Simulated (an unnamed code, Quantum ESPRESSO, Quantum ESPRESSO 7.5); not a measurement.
# The work function of Ni(110), 7 layers, level by level

Wanted: work functions and the surface dipole of Ni(110), 7 layers at several levels, with their cost.

Method: plane-wave DFT, PBE, GBRV ultrasoft pseudopotentials (geometry and cross-check by the unnamed code with PAW datasets; geometry under PBE), in Quantum ESPRESSO 7.5.

Experimental background.

For Ni (clean (110) face), “Anisotropic work function of elemental crystals” (2019, arxiv:1902.07811) quotes earlier work: work function (clean (110) face) 4.55 eV.

**1. The structure**

The cell holds 7 atoms: 7 Ni. Its edges and angles: a = 3.520 Å, b = 2.489 Å, c = 23.467 Å, α = 90.0°, β = 90.0°, γ = 90.0°. It derives from Ni. Vacuum lies along c.

**2. Geometry from the unnamed code**

The geometry comes first, from a plane-wave PAW code, so that the later runs on this slab share one structure.

The input, input.yaml:

```yaml
crystal:
  lattice:
    - [3.52, 0.0, 0.0]
    - [0.0, 2.4890158698, 0.0]
    - [0.0, 0.0, 23.4670476093]
  atoms:
    - { symbol: Ni, position: [0.0, 0.0, 0.3409035569], spin: 0.7 }
    - { symbol: Ni, position: [0.5, 0.5, 0.3939357046], spin: 0.7 }
    - { symbol: Ni, position: [0.0, 0.0, 0.4469678523], spin: 0.7 }
    - { symbol: Ni, position: [0.5, 0.5, 0.5], spin: 0.7 }
    - { symbol: Ni, position: [0.0, 0.0, 0.5530321477], spin: 0.7 }
    - { symbol: Ni, position: [0.5, 0.5, 0.6060642954], spin: 0.7 }
    - { symbol: Ni, position: [0.0, 0.0, 0.6590964431], spin: 0.7 }
magnetization:
  spin_polarized: true
kpoints:
  mp_grid: { grid: [8, 12, 1] }
hamiltonian:
  xc: pbe
scf:
  occupations: { method: fermi_dirac, width: 0.1 }
  convergence: { dr2_threshold: 1.0e-08 }
efield:
  axis: 3
  dipole_correction: true
  ramp_position: 0.97
  ramp_width: 0.04
relax:
  f_tol: 0.01
  constraints: [{ sites: [2, 3, 4] }]
output:
  write_potential: true
  write_density: true
  volumetric_format: npy
```

Launch:

```
$ dft run input.yaml --threads 8 --pin off --max-ram 16384MiB --backend cpu --events-out ev --progress --plain --runs-dir out
```

Numbers of over 12 decimals in the logs are rounded to 6 here.

What it wrote:

```text
Engine: dft, aarch64-unknown-linux-gnu
Pseudopotentials: kind: paw
Pseudopotential: Ni, paw, valence charge 18, recommended cutoff 420 eV (normal), Ni.paw
Functional definition: PBE
  parameter kappa = 0.804
  parameter beta = 0.066725
  exchange = pbe_x(kappa = kappa, mu = beta*pi^2/3)
  correlation = pbe_c(beta = beta)
Crystal: 7 atoms, lattice volume = 205.603 Å³
Basis set: ecut = 420 eV, 4005 PW (Γ), exchange–correlation on 48×36×320 points (8 copies of the dense FFT grid, shifted against one another)
Bands: 79, of which v1, the nominal top of the filled ones, is band 63 counted from 1 (62 counted from 0)
Symmetry: 4 space group operations
k-points: 35 of 96
Non-local potential: Ni, projectors of the file, l = 0: 3, l = 1: 2, l = 2: 3, l = 3: 1
PAW form: soft (Blöchl's): semilocal exchange-correlation on the pseudo side does not see the compensation charge
PAW one-centre angular grid: Ni, 590 points (default); XC on 64 Gauss nodes
Initial density: superposition of atomic densities (neutral atoms: chi_scale 0, normalization atom)
Starting moments: Σ|m| = 4.9 μB on 7 of 7 sites
Initial wavefunctions: pseudopotential atomic-orbital guess
Functional: x = pbe(κ = 0.804, μ = 0.219515), c = pbe(β = 0.066725)
SCF iter   1: F=—  HF=-40869.123288 eV  |F-HF|=—  |Δ(HF+E_count)|=         —  Δρ=2.85e-2 (↑1.62e-2 ↓2.85e-2)  dr2=7.45e0  dr2_m=4.88e-1  M=5.256 μB ∫|m|=5.496 μB  β_m=1.00  ethr=3.10e-3  p=-0.000 e·Å  D=-5.81e-6 V/Å  ΔV_dip=0.00 eV  dr2_dipole=4.07e-8  V_vac-E_F(+/−)=7.17/7.17 eV  ⟨swp⟩=9.6  Hψ=26564  notcnv=0  defer=126
Mixer restart at iter 1: flushing history
efield: sawtooth ramp at fractional position 0.9700 (set: `efield.ramp_position`, or a place that a band, a saddle search or an elastic batch's reference lends), width 0.0400; the density the first Hamiltonian is built on has a dipole p = -0.000 e·Å; the dipole correction subtracts the counter field D = -5.81e-6 V/Å, which shifts the + side's vacuum level by +0.00 eV against the − side's; the planar-averaged density in the ramp window peaks in size at 7.3e-6 e/Å³
preconditioner: auto → LDOS  [metal: Δε(μ)=0.001 eV  Ē_g=7.227 eV  σ=0.100 eV  W_gap=0.00  n_scr=44 (ndim 8)  ℏωp=21.7 eV  f_vac=0.561  D(μ)=14.83/eV (n_scr^D=172)]
spin=Collinear: LDOS preconditioning applied to the charge; magnetization (m = ρ↑ − ρ↓) channel mixes plain (no charge-response kernel on spin).
SCF iter   2: F=—  HF=-40869.911706 eV  |F-HF|=—  |Δ(HF+E_count)|=   7.88e-1  Δρ=1.48e-2 (↑1.48e-2 ↓1.12e-2)  dr2=1.69e0  dr2_m=1.45e-2  M=5.214 μB ∫|m|=5.688 μB  β_m=0.33  ethr=3.10e-3  p=0.000 e·Å  D=2.26e-4 V/Å  ΔV_dip=-0.01 eV  dr2_dipole=1.09e-5  V_vac-E_F(+/−)=6.13/6.13 eV  ⟨swp⟩=2.5  Hψ=9313  notcnv=0  defer=274
density mixer auto → msr1: a metal under ldos (density of states about μ 3.94 of a free-electron gas's, 44 screened modes)
SCF iter   3: F=—  HF=-40872.637760 eV  |F-HF|=—  |Δ(HF+E_count)|=    2.73e0  Δρ=5.62e-3 (↑5.62e-3 ↓5.55e-3)  dr2=3.17e-1  dr2_m=3.98e-3  M=5.214 μB ∫|m|=5.731 μB  β_m=0.45  ethr=1.34e-3  p=0.000 e·Å  D=1.91e-4 V/Å  ΔV_dip=-0.00 eV  dr2_dipole=3.82e-7  V_vac-E_F(+/−)=5.52/5.52 eV  ⟨swp⟩=3.0  Hψ=8957  notcnv=0  defer=275
SCF iter   4: F=—  HF=-40874.948236 eV  |F-HF|=—  |Δ(HF+E_count)|=    2.31e0  Δρ=6.44e-3 (↑4.58e-3 ↓6.44e-3)  dr2=1.61e-1  dr2_m=4.39e-3  M=5.116 μB ∫|m|=5.731 μB  β_m=0.73  ethr=2.51e-4  p=0.000 e·Å  D=1.26e-4 V/Å  ΔV_dip=-0.00 eV  dr2_dipole=6.08e-9  V_vac-E_F(+/−)=4.91/4.91 eV  ⟨swp⟩=2.7  Hψ=9319  notcnv=0  defer=278
SCF iter   5: F=—  HF=-40875.660631 eV  |F-HF|=—  |Δ(HF+E_count)|=         —  Δρ=5.66e-3 (↑2.41e-3 ↓5.66e-3)  dr2=7.74e-2  dr2_m=1.59e-2  M=4.879 μB ∫|m|=5.519 μB  β_m=0.73  ethr=1.28e-4  p=-0.000 e·Å  D=-5.18e-5 V/Å  ΔV_dip=0.00 eV  dr2_dipole=2.02e-6  V_vac-E_F(+/−)=4.66/4.66 eV  ⟨swp⟩=2.7  Hψ=10949  notcnv=0  defer=292
SCF iter   6: F=—  HF=-40875.661744 eV  |F-HF|=—  |Δ(HF+E_count)|=   1.11e-3  Δρ=4.54e-3 (↑1.30e-3 ↓4.54e-3)  dr2=3.88e-2  dr2_m=6.11e-3  M=4.820 μB ∫|m|=5.453 μB  β_m=0.65  ethr=6.14e-5  p=-0.000 e·Å  D=-8.42e-6 V/Å  ΔV_dip=0.00 eV  dr2_dipole=4.27e-7  V_vac-E_F(+/−)=4.62/4.62 eV  ⟨swp⟩=2.3  Hψ=9595  notcnv=0  defer=314
SCF iter   7: F=—  HF=-40875.654808 eV  |F-HF|=—  |Δ(HF+E_count)|=   6.94e-3  Δρ=1.52e-3 (↑1.32e-3 ↓1.52e-3)  dr2=9.15e-3  dr2_m=1.22e-4  M=4.852 μB ∫|m|=5.483 μB  β_m=0.58  ethr=3.08e-5  p=-0.000 e·Å  D=-3.75e-5 V/Å  ΔV_dip=0.00 eV  dr2_dipole=1.43e-7  V_vac-E_F(+/−)=4.57/4.57 eV  ⟨swp⟩=2.0  Hψ=9110  notcnv=0  defer=305
SCF iter   8: F=—  HF=-40875.652484 eV  |F-HF|=—  |Δ(HF+E_count)|=   2.32e-3  Δρ=5.67e-4 (↑4.08e-4 ↓5.67e-4)  dr2=1.16e-3  dr2_m=8.70e-5  M=4.844 μB ∫|m|=5.473 μB  β_m=0.55  ethr=7.27e-6  p=0.000 e·Å  D=1.78e-6 V/Å  ΔV_dip=-0.00 eV  dr2_dipole=9.38e-8  V_vac-E_F(+/−)=4.57/4.57 eV  ⟨swp⟩=2.6  Hψ=10071  notcnv=0  defer=310
SCF iter   9: F=—  HF=-40875.652802 eV  |F-HF|=—  |Δ(HF+E_count)|=   3.18e-4  Δρ=2.39e-4 (↑1.03e-4 ↓2.39e-4)  dr2=8.16e-5  dr2_m=5.10e-5  M=4.838 μB ∫|m|=5.468 μB  β_m=0.66  ethr=9.19e-7  p=-0.000 e·Å  D=-1.60e-5 V/Å  ΔV_dip=0.00 eV  dr2_dipole=3.48e-7  V_vac-E_F(+/−)=4.55/4.55 eV  ⟨swp⟩=2.8  Hψ=10039  notcnv=0  defer=311
SCF iter  10: F=—  HF=-40875.652808 eV  |F-HF|=—  |Δ(HF+E_count)|=   5.46e-6  Δρ=6.05e-5 (↑5.34e-5 ↓6.05e-5)  dr2=1.25e-5  dr2_m=2.43e-6  M=4.836 μB ∫|m|=5.469 μB  β_m=0.67  ethr=6.48e-8  p=0.000 e·Å  D=1.43e-5 V/Å  ΔV_dip=-0.00 eV  dr2_dipole=6.29e-7  V_vac-E_F(+/−)=4.53/4.54 eV  ⟨swp⟩=2.0  Hψ=9031  notcnv=0  defer=311
SCF iter  11: F=—  HF=-40875.652826 eV  |F-HF|=—  |Δ(HF+E_count)|=   1.85e-5  Δρ=6.85e-5 (↑5.81e-5 ↓6.85e-5)  dr2=1.94e-5  dr2_m=7.43e-7  M=4.837 μB ∫|m|=5.470 μB  β_m=0.50  ethr=9.91e-9  p=-0.000 e·Å  D=-2.51e-5 V/Å  ΔV_dip=0.00 eV  dr2_dipole=1.16e-6  V_vac-E_F(+/−)=4.54/4.54 eV  ⟨swp⟩=2.1  Hψ=9958  notcnv=0  defer=311
SCF iter  12: F=—  HF=-40875.652820 eV  |F-HF|=—  |Δ(HF+E_count)|=   5.87e-6  Δρ=2.00e-5 (↑1.27e-5 ↓2.00e-5)  dr2=7.33e-7  dr2_m=2.56e-7  M=4.838 μB ∫|m|=5.470 μB  β_m=0.66  ethr=9.91e-9  p=0.000 e·Å  D=3.48e-7 V/Å  ΔV_dip=-0.00 eV  dr2_dipole=8.59e-11  V_vac-E_F(+/−)=4.54/4.54 eV  ⟨swp⟩=2.5  Hψ=10155  notcnv=0  defer=311
SCF iter  13: F=—  HF=-40875.652821 eV  |F-HF|=—  |Δ(HF+E_count)|=   1.03e-6  Δρ=6.72e-6 (↑2.58e-6 ↓6.72e-6)  dr2=2.23e-7  dr2_m=2.61e-8  M=4.838 μB ∫|m|=5.471 μB  β_m=0.73  ethr=5.82e-10  p=-0.000 e·Å  D=-1.32e-6 V/Å  ΔV_dip=0.00 eV  dr2_dipole=6.71e-8  V_vac-E_F(+/−)=4.54/4.54 eV  ⟨swp⟩=2.7  Hψ=9477  notcnv=0  defer=312
[...]
spin=Collinear: LDOS preconditioning applied to the charge; magnetization (m = ρ↑ − ρ↓) channel mixes plain (no charge-response kernel on spin).
SCF iter   2: F=—  HF=-40875.727479 eV  |F-HF|=—  |Δ(HF+E_count)|=   6.57e-6  Δρ=1.85e-4 (↑1.85e-4 ↓1.64e-4)  dr2=1.01e-4  dr2_m=3.78e-6  M=4.780 μB ∫|m|=5.407 μB  β_m=0.31  ethr=8.14e-7  p=-0.000 e·Å  D=-7.53e-6 V/Å  ΔV_dip=0.00 eV  dr2_dipole=3.08e-8  V_vac-E_F(+/−)=4.56/4.56 eV  ⟨swp⟩=2.0  Hψ=8286  notcnv=0  defer=314
density mixer auto → msr1: a metal under ldos (density of states about μ 3.58 of a free-electron gas's, 44 screened modes)
SCF iter   3: F=—  HF=-40875.727479 eV  |F-HF|=—  |Δ(HF+E_count)|=   3.71e-7  Δρ=1.23e-4 (↑1.23e-4 ↓1.02e-4)  dr2=2.18e-5  dr2_m=5.34e-6  M=4.780 μB ∫|m|=5.407 μB  β_m=0.40  ethr=8.00e-8  p=-0.000 e·Å  D=-1.04e-5 V/Å  ΔV_dip=0.00 eV  dr2_dipole=6.51e-8  V_vac-E_F(+/−)=4.56/4.56 eV  ⟨swp⟩=2.0  Hψ=7916  notcnv=0  defer=314
SCF iter   4: F=—  HF=-40875.727491 eV  |F-HF|=—  |Δ(HF+E_count)|=   1.20e-5  Δρ=7.35e-5 (↑7.35e-5 ↓5.80e-5)  dr2=1.03e-5  dr2_m=3.20e-6  M=4.781 μB ∫|m|=5.408 μB  β_m=0.57  ethr=1.73e-8  p=-0.000 e·Å  D=-1.13e-5 V/Å  ΔV_dip=0.00 eV  dr2_dipole=2.62e-8  V_vac-E_F(+/−)=4.56/4.56 eV  ⟨swp⟩=2.1  Hψ=7813  notcnv=0  defer=314
SCF iter   5: F=—  HF=-40875.727502 eV  |F-HF|=—  |Δ(HF+E_count)|=   1.17e-5  Δρ=3.04e-5 (↑2.50e-5 ↓3.04e-5)  dr2=3.18e-6  dr2_m=8.72e-7  M=4.782 μB ∫|m|=5.409 μB  β_m=0.74  ethr=8.15e-9  p=-0.000 e·Å  D=-8.18e-6 V/Å  ΔV_dip=0.00 eV  dr2_dipole=6.98e-9  V_vac-E_F(+/−)=4.56/4.56 eV  ⟨swp⟩=2.0  Hψ=8099  notcnv=0  defer=314
SCF iter   6: F=—  HF=-40875.727506 eV  |F-HF|=—  |Δ(HF+E_count)|=   3.47e-6  Δρ=2.36e-5 (↑2.16e-5 ↓2.36e-5)  dr2=2.49e-6  dr2_m=2.56e-7  M=4.783 μB ∫|m|=5.410 μB  β_m=0.69  ethr=2.53e-9  p=-0.000 e·Å  D=-4.24e-6 V/Å  ΔV_dip=0.00 eV  dr2_dipole=2.02e-10  V_vac-E_F(+/−)=4.55/4.55 eV  ⟨swp⟩=2.6  Hψ=10424  notcnv=0  defer=314
SCF iter   7: F=—  HF=-40875.727506 eV  |F-HF|=—  |Δ(HF+E_count)|=   2.30e-7  Δρ=1.21e-5 (↑7.96e-6 ↓1.21e-5)  dr2=3.40e-7  dr2_m=1.09e-7  M=4.784 μB ∫|m|=5.410 μB  β_m=0.71  ethr=1.97e-9  p=-0.000 e·Å  D=-1.42e-6 V/Å  ΔV_dip=0.00 eV  dr2_dipole=9.14e-10  V_vac-E_F(+/−)=4.55/4.55 eV  ⟨swp⟩=2.0  Hψ=7999  notcnv=0  defer=314
SCF iter   8: F=—  HF=-40875.727506 eV  |F-HF|=—  |Δ(HF+E_count)|=   1.05e-7  Δρ=5.18e-6 (↑5.18e-6 ↓5.15e-6)  dr2=1.16e-7  dr2_m=1.85e-8  M=4.784 μB ∫|m|=5.411 μB  β_m=0.66  ethr=2.70e-10  p=-0.000 e·Å  D=-4.92e-7 V/Å  ΔV_dip=0.00 eV  dr2_dipole=1.50e-9  V_vac-E_F(+/−)=4.55/4.55 eV  ⟨swp⟩=2.5  Hψ=9574  notcnv=0  defer=314
SCF iter   9: F=—  HF=-40875.727506 eV  |F-HF|=—  |Δ(HF+E_count)|=   2.10e-9  Δρ=1.50e-6 (↑9.26e-7 ↓1.50e-6)  dr2=4.30e-9  dr2_m=1.42e-9  M=4.784 μB ∫|m|=5.411 μB  β_m=0.74  ethr=9.23e-11  p=-0.000 e·Å  D=-1.71e-7 V/Å  ΔV_dip=0.00 eV  dr2_dipole=7.73e-11  V_vac-E_F(+/−)=4.55/4.55 eV  ⟨swp⟩=2.1  Hψ=8012  notcnv=0  defer=314
SCF iter  10: F=—  HF=-40875.727506 eV  |F-HF|=—  |Δ(HF+E_count)|=   9.32e-9  Δρ=7.45e-7 (↑7.45e-7 ↓7.10e-7)  dr2=3.47e-9  dr2_m=1.98e-10  M=4.784 μB ∫|m|=5.411 μB  β_m=0.66  ethr=3.42e-12  p=0.000 e·Å  D=1.82e-7 V/Å  ΔV_dip=-0.00 eV  dr2_dipole=2.87e-10  V_vac-E_F(+/−)=4.55/4.55 eV  ⟨swp⟩=3.2  Hψ=11608  notcnv=0  defer=314
SCF iter  11: F=-40875.727506 eV  HF=-40875.727506 eV  |F-HF|=2.07e-9  |Δ(HF+E_count)|=   1.32e-9  Δρ=1.03e-6 (↑4.25e-7 ↓1.03e-6)  dr2=3.59e-9  dr2_m=5.68e-10  M=4.784 μB ∫|m|=5.411 μB  ethr=2.75e-12  p=-0.000 e·Å  D=-4.86e-7 V/Å  ΔV_dip=0.00 eV  dr2_dipole=1.74e-11  V_vac-E_F(+/−)=4.55/4.55 eV  ⟨swp⟩=6.4  Hψ=34458  notcnv=0
SCF 4 converged in 11 iterations: F = -40875.727506 eV  dr2 = 3.59e-9
relax step   4: F+E_penalty+E_count = -40875.72750604 eV  Δ(F+E_penalty+E_count) = -2.031e-4 eV  max|allowed force component| = 1.420e-3 eV/Å  Δτ_max = 0.0062 Å  (11 SCF iters, accepted)
NSCF: frozen V_eff on 35 k-points
the search or the solves at the SCF's close seem to have found levels that the self-consistency loop had missed (the run counts 2). By its estimate they hold under 1e-12 electrons; where the run keeps them, the occupations were computed again with them
WARN: The output density's exchange-correlation potential varies sharply where the density is thin. Do not read a vacuum level from v_tot or v_xc, or from such a field of the output density. On a cell that repeats whose density bears no net charge and no dipole along the vacuum's axis use v_es (v_loc + v_h of the components); under efield.dipole_correction with no amplitude use v_es + v_field, which holds any externa [...]
SCF converged after 11 iterations
Magnetization: 4.7839 μB (65.3919 up, 60.6081 down)
Absolute magnetization: 5.4159 μB (∫|ρ↑−ρ↓|, with the PAW one-centre terms)
Spin contamination: 0.0623 ħ² per cell (⟨S²⟩ above its minimum at these occupations)
Per-site moments (μB) at R_I (Å): [(0.788155, 0.991679), (0.703118, 1.001375), (0.687810, 0.991679), (0.669532, 1.026719), (0.687809, 0.991679), (0.703115, 1.001375), (0.788152, 0.991679)]
Free energy (F): -40875.727506 eV
Harris-Foulkes:  -40875.727506 eV  (|F-HF|=2.07e-9)
Internal energy: -40875.306701 eV  (E = F + TS)
E sigma→0 (E₀):  -40875.517104 eV
Entropy (-TS):   -0.420805 eV (-60.115 meV/atom)
Fermi energy:    3.917388 eV
Dipole field:    D = 0.000005 V/Å  (p = 0.000006 e·Å, saw-weighted, corrected)
Work function:   Φ+ = 4.5535 eV   Φ− = 4.5536 eV
Levels:          The Fermi level and band energies are counted from a zero that moves with the ramp; work functions are not
--- Per-component energies (eV) ---
  E_band       = -3769.253977
  E_kinetic    = 1971.664122
  E_local      = -282156.428699  (includes V_loc(G=0)·N_el)
  E_nonlocal   = 4459.944113
  E_hartree    = 138202.861406
  E_xc         = -588.526055
  E_vxc        = -758.426533  (∫ρ·V_xc dr)
  E_paw        = -11416.436195  (= ΣΔE_a)
  E_vpaw       = -3691.746303  (= ΣTr[D̂ρ^β])
  E_aug_tail   = 0.003797  (compensation charges beyond the density's cutoff)
  E_efield     = 0.000000  (sawtooth field / dipole correction)
  E_vefield    = -0.000149  (∫n·V_field dr)
  E_ewald      = 108651.610811
  E_smearing   = -0.420805  (= −TS)
  E_closure    = 0.000000  (closes the sum)
  Σ components = -40875.727506   (vs F -40875.727506, Δ=0.00e0)
--- Forces (eV/Å), atoms counted from 1 ---
  atom   1  Ni    -0.00000000    -0.00000000     0.00141974
  atom   2  Ni    -0.00000000    -0.00000000     0.00129132
  atom   3  Ni    -0.00000000     0.00000000     0.09141724
  atom   4  Ni     0.00000000     0.00000000    -0.00000711
  atom   5  Ni     0.00000000    -0.00000000    -0.09142698
  atom   6  Ni     0.00000000     0.00000000    -0.00129258
  atom   7  Ni     0.00000000    -0.00000000    -0.00140304
  max |Σ_I F_I| component: 1.42e-6 eV/Å
--- Band table (eV; the first three rows and the last of 70) ---
  k-point 0 ↑: bands = [... 59 lower, 2.9339, 3.0590, 3.0724, 3.1619, 3.2933, 3.3192, 3.4309, 3.5999, ... 12 higher]
  k-point 1 ↑: bands = [... 59 lower, 2.9115, 3.0393, 3.1011, 3.1366, 3.2273, 3.2907, 3.4040, 3.6840, ... 12 higher]
  k-point 2 ↑: bands = [... 59 lower, 2.8696, 2.9998, 3.0414, 3.0882, 3.1913, 3.3479, 3.4374, 3.9340, ... 12 higher]
  k-point 34 ↓: bands = [... 59 lower, 4.1393, 4.1754, 4.1755, 4.3371, 4.5973, 4.8769, 6.5294, 6.8332, ... 12 higher]
--- Relaxed structure (4 steps of the walk, 4 accepted, 0 SCFs on fresh bases) ---
  F+E_penalty+E_count = -40875.72750604 eV   max|allowed force component| = 1.420e-3 eV/Å
  atoms:
    - { symbol: Ni, position: [-1.3396002882320887e-18, 0, 0.344523] }
    - { symbol: Ni, position: [0.500000, 0.5, 0.392103] }
    - { symbol: Ni, position: [0.0, 0.0, 0.446968] }
    - { symbol: Ni, position: [0.500000, 0.5, 0.5] }
    - { symbol: Ni, position: [0.0, 0.0, 0.5530321477] }
    - { symbol: Ni, position: [0.500000, 0.5, 0.607897] }
    - { symbol: Ni, position: [1.3396066746410263e-18, 0, 0.655477] }
```

Elapsed: 95 s, on 8 threads of Arm Neoverse V1, shared host; peak memory 1.4 GiB.

Relaxation path:

```
step  energy less that of the first step (eV)  largest force component (eV/Å)
   1                                   0.0000                          0.6030
   2                                  -0.0443                          0.3828
   3                                  -0.0745                          0.0304
   4                                  -0.0747                          0.0014
```

Forces are held to the 4 operations that the run works with; a distortion that breaks them can't arise in this run.

The atoms that moved most (Å):

```
atom     dx     dy      dz  length
 Ni7  0.000  0.000  -0.085   0.085
 Ni1  0.000  0.000   0.085   0.085
 Ni6  0.000  0.000   0.043   0.043
 Ni2  0.000  0.000  -0.043   0.043
```

The relaxation lowers the energy by 11 meV an atom. Held were the atoms numbered 3, 4 and 5; the forces quoted are those on the free ones.

Numbers from this step:

```
free energy                     : -40875.7275 eV
energy at zero smearing         : -40875.5171 eV
smearing term TS                : 0.4208 eV
Fermi energy                    : 3.917 eV
magnetization                   : 4.784 μB
absolute magnetization          : 5.416 μB
site moments                    : 0.7882, 0.7031, 0.6878, 0.6695, 0.6878, 0.7031, 0.7882 μB
symmetry operations             : 4
work function of the upper face : 4.553 eV
work function of the lower face : 4.554 eV
dipole along the normal         : 5.73e-6 e·Å
```

(Continued in part 2 of 7.)

[Logs are printed without paths, hosts, clocks, repeated set-up lines and the standing remarks that a program may print on its own settings, such as how far it seeks lower states.]

[Hosts, paths, dates, database ids (printed as entryN), source tags and the programs' standing remarks are cut or masked in the printed files.]

[Maps of the electrostatic potential energy from the unnamed code leave out the sawtooth potential of an applied field or a dipole correction, so their vacuum need not be flat; planar profiles and work functions include it.]
